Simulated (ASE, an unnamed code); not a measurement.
**What do other settings change for ThTi2O6 (C2/m) (216 atoms)?**

The cell holds 216 atoms: 24 Th, 48 Ti and 144 O. Cell: a = 19.644 Å, b = 11.472 Å, c = 14.072 Å, α = 90.0°, β = 118.8°, γ = 90.0°. It derives from ThTi2O6 (C2/m), repeated 2×3×2. ThTi2O6, space group C2/m, structure from the Crystallography Open Database, 2 x 3 x 2 conventional cells; every coordinate displaced by a Gaussian of 0.01 Å.

Geometry: as in the input.

Reference run: Kohn-Sham DFT, PBE, PAW (set soft_2), plane waves (unnamed code), cutoff 420 eV, Γ point, fixed occupations.

- r.m.s. force component: 0.7603 eV/Å
- SCF cycles: 10
- time: 38 s on 16 threads of Arm Neoverse V2, shared host

Q: Estimate how much each variant changes the results, and its time and memory.
- double precision throughout
- exchange-correlation on the plain grid
- looser SCF threshold
- tighter SCF threshold
- more empty bands
- Anderson mixing
- support functions low
- support functions medium
- support functions, mixed precision
- support functions, no search for missed states
- truncated density matrix
- memory capped at 5.3 GiB

Differences are against the plane-wave reference (Kohn-Sham DFT, PBE, PAW (set soft_2), plane waves), whose r.m.s. force component is 0.760 eV/Å. Energies are set beside the reference only for runs with its functional, potentials and electron count. Times are for 16 threads of Arm Neoverse V2, shared host.

```
                                           run  Δ force, r.m.s. (meV/Å)  share of r.m.s. force (%)  Δ energy (meV/atom)  cycles     time  host memory (GiB)
                                     reference                        -                          -                    -      10     38 s                6.7
                   double precision throughout                        0                     1.0e-4                    0      10     98 s                5.5
        exchange-correlation on the plain grid                    0.448                     0.0589              -0.0144      10     38 s                6.5
                          looser SCF threshold                    0.141                     0.0186               1.0e-4       6     26 s                6.7
                         tighter SCF threshold                    0.005                     7.0e-4                    0      14     50 s                6.7
                              more empty bands                    0.002                     3.0e-4                    0      10     41 s                7.1
                               Anderson mixing                    0.004                     5.0e-4                    0      11     38 s                6.7
                         support functions low                     1.41                      0.185                -5.48      12  2.8 min                9.6
                      support functions medium                     1.41                      0.185                -5.49      14  3.1 min                9.6
            support functions, mixed precision                     1.41                      0.185                -5.49      14  3.1 min                8.1
support functions, no search for missed states                     1.41                      0.185                -5.49      14  3.1 min                9.6
                      truncated density matrix                     1.39                      0.183                -5.49      14  4.3 min                 11
                      memory capped at 5.3 GiB                    0.002                     2.0e-4                    0      10     62 s                4.1
```

Double precision throughout had no effect here: forces stay within 0.002 meV/Å and the energy within 0.002 meV/atom. Among numerical settings that move the forces the force difference runs from 0.002 meV/Å (more empty bands) to 1.4 meV/Å (support functions medium). At 216 atoms the fastest of the runs at a preset level, support functions low, takes 4.4 times the time of plane waves, in 12 SCF cycles against 10. Differences between support functions and plane waves include what basis error the plane-wave run still has. The force difference hardly changes among these support-function runs, which points to the basis of the plane-wave reference as its main source. The main run has no spin polarisation, so moments on Ti can't form in it, and no Hubbard term.

[Logs are printed without paths, hosts, clocks, repeated set-up lines and the standing remarks that a program may print on its own settings, such as how far it seeks lower states.]

[Hosts, paths, dates, database ids (printed as entryN), source tags and the programs' standing remarks are cut or masked in the printed files.]
